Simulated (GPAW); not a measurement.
# Energy-loss spectra of ZrSe2 at finite momentum

What would EELS show for ZrSe2 at finite q? The cell comes from an older database entry, whose edges can differ from later determinations, mostly by under a per cent.

Calculated with GPAW 26.7.0; DFT, PBE, plane-wave PAW (GPAW data sets), scalar-relativistic, RPA, finite momentum transfer.

Report form: the programs' logs are mostly left out.

The database entry behind the starting cell differs from later determinations by our own check (c about 0.8 % long), so it need not match the best structure at ambient conditions.

### Step 1. The structure

Symmetry: P-3m1, No. 164, trigonal system. The conventional cell has a = 3.798 Å, b = 3.798 Å, c = 6.192 Å, α = 90.00°, β = 90.00°, γ = 120.00°. Zr has 6 Se at 2.68 Å nearest. Nearest to Se lie 3 Zr at 2.68 Å. Farther neighbours and most contacts between anions are not listed.

Coordinates:

```cif
data_structure
_symmetry_space_group_name_H-M 'P 1'
_symmetry_Int_Tables_number 1
_cell_length_a 3.7980
_cell_length_b 3.7980
_cell_length_c 6.1920
_cell_angle_alpha 90.000
_cell_angle_beta 90.000
_cell_angle_gamma 120.000
_cell_volume 77.35
loop_
_atom_site_label
_atom_site_type_symbol
_atom_site_fract_x
_atom_site_fract_y
_atom_site_fract_z
_atom_site_occupancy
Zr1 Zr 0.00000 0.00000 0.00000 1
Se2 Se 0.66667 0.33333 0.75000 1
Se3 Se 0.33333 0.66667 0.25000 1
```

### Step 2. Ground state

First the ground state: is it a metal or has it a gap?

This step: DFT, PBE, plane-wave PAW (GPAW data sets), scalar-relativistic, ground state (GPAW 26.7.0).

File gs.py:

```python
from ase import Atoms
from ase.dft.bandgap import bandgap
from gpaw import GPAW, PW, FermiDirac

atoms = Atoms(['Zr', 'Se', 'Se'],
              cell=[[3.798000000015, 0.000000000000, 0.000000000000],
                    [-1.899000000008, 3.289164483587, 0.000000000000],
                    [0.000000000000, 0.000000000000, 6.192000000000]],
              scaled_positions=[[0.000000000000, 0.000000000000, 0.000000000000],
                                [0.666666666667, 0.333333333333, 0.750000000000],
                                [0.333333333333, 0.666666666667, 0.250000000000]],
              pbc=[True, True, True])
atoms.calc = GPAW(mode=PW(450), xc='PBE', kpts={'size': (9, 9, 4), 'gamma': True},
                  occupations=FermiDirac(0.05), maxiter=150, txt='gs.txt')
print('energy (eV)', atoms.get_potential_energy())
print('Fermi level (eV)', atoms.calc.get_fermi_level())
print('valence electrons', atoms.calc.get_number_of_electrons())
print('gap (eV)', bandgap(atoms.calc, output=None)[0])
print('direct gap (eV)', bandgap(atoms.calc, direct=True, output=None)[0])
atoms.calc.write('gs.gpw')
```

Run with:

```
$ OMP_NUM_THREADS=1 python gs.py
```

Elapsed: 17 s, on 1 thread of Arm Neoverse V2, shared host; peak memory 0.17 GiB.

Numbers from this step:

- energy: -18.42 eV
- Fermi energy: 5.817 eV
- gap on the k-mesh: 0.4125 eV
- direct gap on the mesh: 1.054 eV
- electrons: 24

There is a gap, 0.41 eV on this mesh (points off the mesh can give less).

### Step 3. Bands for the response

The response needs many more empty bands than the density does.

This step: DFT, PBE, plane-wave PAW (GPAW data sets), scalar-relativistic, bands at fixed density (GPAW 26.7.0).

File nscf.py:

```python
from ase.dft.bandgap import bandgap
from gpaw import GPAW, FermiDirac

calc = GPAW('gs.gpw').fixed_density(kpts={'size': (12, 12, 6), 'gamma': True}, nbands=56, convergence={'bands': 50},
                                    occupations=FermiDirac(0.001), txt='nscf.txt')
print('gap (eV)', bandgap(calc, output=None)[0])
print('direct gap (eV)', bandgap(calc, direct=True, output=None)[0])
print('top band over the Fermi level (eV)', min(calc.get_eigenvalues(kpt=k)[49] for k in range(len(calc.get_ibz_k_points()))) - calc.get_fermi_level())
calc.write('full.gpw', mode='all')
```

Run with:

```
$ OMP_NUM_THREADS=1 python nscf.py
```

It took 2.5 min on 1 thread; peak memory 0.34 GiB.

This step gave:

* gap on the k-mesh: 0.3755 eV

### Step 4. Loss at finite momentum

The inverse dielectric function at finite momentum is what electrons and inelastic X-rays measure.

This step: DFT, PBE, plane-wave PAW (GPAW data sets), scalar-relativistic, RPA, finite momentum transfer (GPAW 26.7.0).

File eels.py:

```python
import numpy as np
from gpaw.response.df import DielectricFunction

df = DielectricFunction('full.gpw', frequencies={'type': 'nonlinear', 'domega0': 0.03, 'omega2': 8},
                        ecut=50,
                        eta=0.1,
                        nbands=50,
                        txt='df.txt')
for i, q_c in enumerate([[0.0833333333, 0.0833333333, 0.0000000000], [0.1666666667, 0.1666666667, 0.0000000000], [0.3333333333, 0.3333333333, 0.0000000000], [0.5000000000, 0.5000000000, 0.0000000000]]):
    df.get_eels_spectrum(xc='RPA', q_c=np.array(q_c), filename=f'eels_{i}.csv')
```

Run with:

```
$ OMP_NUM_THREADS=1 python eels.py
```

Elapsed: 93 s, on 1 thread; peak memory 0.38 GiB.

This step gave:

| Item | Value |
| --- | --- |
| centre of weight of the strongest loss peak in the window | 19.13 eV |

The loss function −Im 1/ε(q,E) has structure finer than the step of the table below, so its rows give means over 2 eV, whole bins alone (the curve runs from 0 to 28.2 eV). Peaks (eV: height): q = 0.28 Å⁻¹ 19.2: 1.97; q = 0.55 Å⁻¹ 20.1: 1.66; q = 1.10 Å⁻¹ 24.0: 1.17; q = 1.65 Å⁻¹ 25.9: 0.666.

The momentum lies along (0.50, 0.87, 0.00); shown as far as the bands summed reach, 28 eV; sum at mesh points, not converged in k. The loss function −Im 1/ε(q,E) by energy loss; means over each step:

```tsv
energy loss (eV)	q = 0.28 Å⁻¹	q = 0.55 Å⁻¹	q = 1.10 Å⁻¹	q = 1.65 Å⁻¹
2	0.0409	0.0326	0.0293	0.0173
4	0.101	0.0871	0.0835	0.0596
6	0.142	0.147	0.102	0.0993
8	0.274	0.249	0.129	0.0882
10	0.399	0.357	0.277	0.157
12	0.557	0.453	0.346	0.192
14	0.750	0.713	0.468	0.272
16	1.17	1.01	0.616	0.336
18	1.75	1.30	0.670	0.431
20	1.75	1.58	0.817	0.429
22	1.29	1.39	0.967	0.498
24	0.725	0.920	1.10	0.567
26	0.482	0.591	0.957	0.644
```

### Step 5. Loss with ALDA

The adiabatic LDA kernel adds short-range exchange and correlation to the response; in crystals it binds no excitons.

This step: DFT, PBE, plane-wave PAW (GPAW data sets), scalar-relativistic, linear-response TDDFT with the ALDA kernel, finite momentum transfer (GPAW 26.7.0).

File eels.py:

```python
import numpy as np
from gpaw.response.df import DielectricFunction

df = DielectricFunction('full.gpw', frequencies={'type': 'nonlinear', 'domega0': 0.03, 'omega2': 8},
                        ecut=50,
                        eta=0.1,
                        nbands=50,
                        txt='df.txt')
for i, q_c in enumerate([[0.0000000000, 0.2500000000, 0.0000000000], [0.0000000000, 0.5000000000, 0.0000000000]]):
    df.get_eels_spectrum(xc='ALDA', q_c=np.array(q_c), filename=f'eels_{i}.csv')
```

Run with:

```
$ OMP_NUM_THREADS=1 python eels.py
```

It took 57 s on 1 thread; peak memory 0.8 GiB.

Numbers from this step:

- centre of weight of the strongest loss peak in the window: 19.72 eV

The momentum lies along (0.00, 1.00, 0.00); shown as far as the bands summed reach, 28 eV; sum at mesh points, not converged in k. Table of loss function −Im 1/ε(q,E) by energy loss; read off at these points:

```tsv
energy loss (eV)	q = 0.48 Å⁻¹	q = 0.96 Å⁻¹
0.0	0	0
1.0	0.00512	0.00622
2.0	0.0204	0.0165
3.0	0.0624	0.0361
4.0	0.118	0.110
5.0	0.0970	0.104
6.0	0.141	0.157
7.0	0.209	0.205
8.0	0.249	0.225
9.0	0.355	0.337
10.0	0.364	0.301
11.0	0.427	0.316
12.0	0.454	0.361
13.0	0.558	0.468
14.0	0.778	0.619
15.0	0.724	0.663
16.0	1.01	0.609
17.0	1.23	0.766
18.0	1.59	0.916
19.0	1.75	1.04
20.0	1.79	1.18
20.2	1.85	1.21
21.0	1.74	1.17
22.0	1.42	1.33
22.2	1.30	1.34
23.0	1.13	1.19
24.0	0.824	1.20
25.0	0.680	1.07
26.0	0.495	0.793
27.0	0.391	0.593
28.0	0.320	0.458
```

The loss function −Im 1/ε(q,E) (q = 0.48 Å⁻¹) has its highest peak at 20.2 eV.

### Step 6. Summary of results

- centre of weight of the strongest loss peak in the window (loss at finite momentum, q = 0.28 per Å): 19.1 eV
- centre of weight of the strongest loss peak in the window (loss with ALDA, q = 0.48 per Å): 19.7 eV

At q = 0.28 Å⁻¹ the loss function has distinct maxima near 16.6 eV, 18.2 eV, 19.2 eV and 20.4 eV. Heights and fine structure depend on the k-mesh and the broadening typed. The window ends at 28 eV, and stronger loss can lie above it. Excitons are missing, and the PBE gap shifts the onset of loss.

[Machine, clock and banner lines and Python warnings are left out of the logs.]

[Logs are printed without paths, hosts, clocks, repeated set-up lines and the standing remarks that a program may print on its own settings, such as how far it seeks lower states.]

[Hosts, paths, dates, database ids (printed as entryN), source tags and the programs' standing remarks are cut or masked in the printed files.]
